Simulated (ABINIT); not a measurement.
# SnSe2 (P-3m1): changed settings of a GW run in ABINIT

What do changed inputs do to GW on SnSe2 (P-3m1)?

Calculated with ABINIT 10.8.3; PBE and many-body steps on it, plane waves.

Report form: the programs' logs are mostly left out.

### Step 1. Starting point

The structure is trigonal, space group P-3m1 (No. 164). The conventional cell has a = 3.811 Å, b = 3.811 Å, c = 6.136 Å, α = 90.00°, β = 90.00°, γ = 120.00°. Nearest to Sn lie 6 Se at 2.68 Å. Nearest to Se lie 3 Sn at 2.68 Å. Farther neighbours and most contacts between anions are not listed.

The cell and positions come from the Crystallography Open Database and are kept as given unless a step says otherwise.

### Step 2. Screening, 3×3×2 mesh, 253 bands, screening to 190.5 eV

This step: ABINIT 10.8.3; RPA screening on PBE, plane waves, norm-conserving pseudopotentials.

The RPA dielectric matrix is built and inverted for each q.

The input, run.abi:

```
acell 3*1.0 Angstrom
rprim 
  3.810999999987 0.000000000003 0.000000000000
  -1.905499999996 3.300422813810 0.000000000000
  0.000000000000 0.000000000000 6.136000000000
ntypat 2
znucl 50 34
natom 3
typat 1 2 2
xred 
  0.000000000000 0.000000000000 0.000000000000
  0.333333333333 0.666666666667 0.249000000000
  0.666666666667 0.333333333333 0.751000000000
pp_dirpath "pseudos"
pseudos "Sn.upf, Se.upf"
ecut 39
ngkpt 3 3 2
nshiftk 1
shiftk 0 0 0
kptopt 1
chksymbreak 0
istwfk *1
occopt 1
irdwfk 1
optdriver 3
nband 253
ecuteps 7
inclvkb 2
awtr 1
symchi 1
indata_prefix "in"
outdata_prefix "out"
tmpdata_prefix "tmp"
```

Launch:

```
OMP_NUM_THREADS=1 mpirun -n 8 abinit run.abi > log
```

Elapsed: 75 s, on 8 MPI ranks of Intel Xeon Platinum 8259CL at 2.50GHz (Skylake/Cascade Lake), shared host; peak memory 2.2 GiB; 9.9 min of CPU time.

Numbers from this step:

```
ε∞ with local fields, on this mesh, along the program's q direction : 20.23
the same without local fields                                       : 23.03
plasma frequency                                                    : 28.67 eV
plane waves in the screening matrix                                 : 463
```

Local fields lower ε∞ by 12 %. On a Γ-centred mesh this coarse the value itself is usually too large, while a short band sum pulls it down.

### Step 3. Base

The self-energy is evaluated for the states that the input lists, and the levels follow from it, in one-shot runs by the linearised quasiparticle equation.

This step: G0W0 on PBE, plane waves, norm-conserving pseudopotentials.

run.abi, as its differences from that of step 2:

```diff
@@ -24,8 +24,15 @@
 irdwfk 1
-optdriver 3
+optdriver 4
 nband 253
+gwcalctyp 0
+ecutsigx 39
+symsigma 1
+nkptgw 1
+kptgw 
+  0.0000000000 0.0000000000 0.0000000000
+bdgw 
+  21 25
 ecuteps 7
-inclvkb 2
-awtr 1
-symchi 1
+irdscr 1
+ppmodel 1
 indata_prefix "in"
```

It took 16 s on 8 MPI ranks; peak memory 2.2 GiB; 2.1 min of CPU time.

This step gave:

```
G0W0 gap on the points computed              : 1.881 eV
starting gap on the mesh                     : 1.063 eV
k of the valence top                         : 0, 0, 0
k of the conduction bottom                   : 0, 0, 0
Z at the valence top                         : 0.787
Z at the conduction bottom                   : 0.803
least direct G0W0 gap on the computed points : 1.881 eV
```

The gap on the mesh goes from 1.06 eV to 1.88 eV, a correction of +0.82 eV.

### Step 4. Coulomb singularity

run.abi, as its differences from that of step 3:

```diff
@@ -37,2 +37,3 @@
 ppmodel 1
+gw_icutcoul 0
 indata_prefix "in"
```

Wall time 16 s (8 MPI ranks); peak memory 2.2 GiB; 2.1 min of CPU time.

Numbers from this step:

* G0W0 gap on the points computed: 1.923 eV
* starting gap on the mesh: 1.063 eV
* k of the valence top: 0, 0, 0
* k of the conduction bottom: 0, 0, 0
* Z at the valence top: 0.789
* Z at the conduction bottom: 0.802
* least direct G0W0 gap on the computed points: 1.923 eV

Against G0W0 in ABINIT (3×3×2 mesh, 253 bands, screening to 190.5 eV, Godby-Needs plasmon pole), the gap moves by +0.042 eV.

### Step 5. Side by side

Times are wall times on 8 MPI ranks of Intel Xeon Platinum 8259CL at 2.50GHz (Skylake/Cascade Lake), shared host, good to a factor of about two. A run's time includes the screening step that it read.

```
                run   mesh  bands  screening cutoff (eV)  DFT gap (eV)  gap on the mesh (eV)  direct (eV)  ε∞ used  time
               base  3×3×2    253                  190.5         1.063                 1.881        1.881    20.23  91 s
Coulomb singularity  3×3×2    253                  190.5         1.063                 1.923        1.923    20.23  91 s
```

### Step 6. Summary of results

```json
{
 "base": "1.881 eV",
 "Coulomb singularity": "1.923 eV",
 "known limits": "not at the basis limit; exchange with frozen shells missing; no spin-orbit coupling; coarse k mesh"
}
```

What this shows: Coulomb singularity: +0.042 eV against base (keys changed: gw_icutcoul). Bands and cutoff are finite, so the gap is not at the basis limit. The miss can reach some tenths of an eV and take either sign; the mesh is an error of its own. In the G0W0 runs levels were corrected at 1 k point alone, so a gap called «on the mesh» is the least over those, and an edge elsewhere would be missed. The 3×3×2 mesh is coarse for this cell, which bears on the long-range parts of exchange and screening. The norm-conserving file of at least one element keeps a d shell over frozen s and p shells of the same row. Exchange with those shells is missing from the self-energy, an error of 0.3 to 0.9 eV in cases checked, whose sign depends on which edge lies on those atoms. The many-body steps are scalar-relativistic: spin-orbit coupling is not in them.

[Paths, hosts, dates, memory and timing lines, banners, echoed tables and standing remarks are left out of the program output.]

[Logs are printed without paths, hosts, clocks, repeated set-up lines and the standing remarks that a program may print on its own settings, such as how far it seeks lower states.]

[Runs of the session that timed out or met a known fault of the program may be left out.]

[Hosts, paths, dates, database ids (printed as entryN), source tags and the programs' standing remarks are cut or masked in the printed files.]

[G0W0 gaps are taken among the corrected bands and points alone; a level outside them can change the order at an edge.]

[Where the unnamed code stands beside ABINIT at settings called matched, ABINIT's density can come from a denser mesh and the files from another edition; pairs whose starting gaps differed by over 0.03 eV were left out, so agreement reads better than it is.]
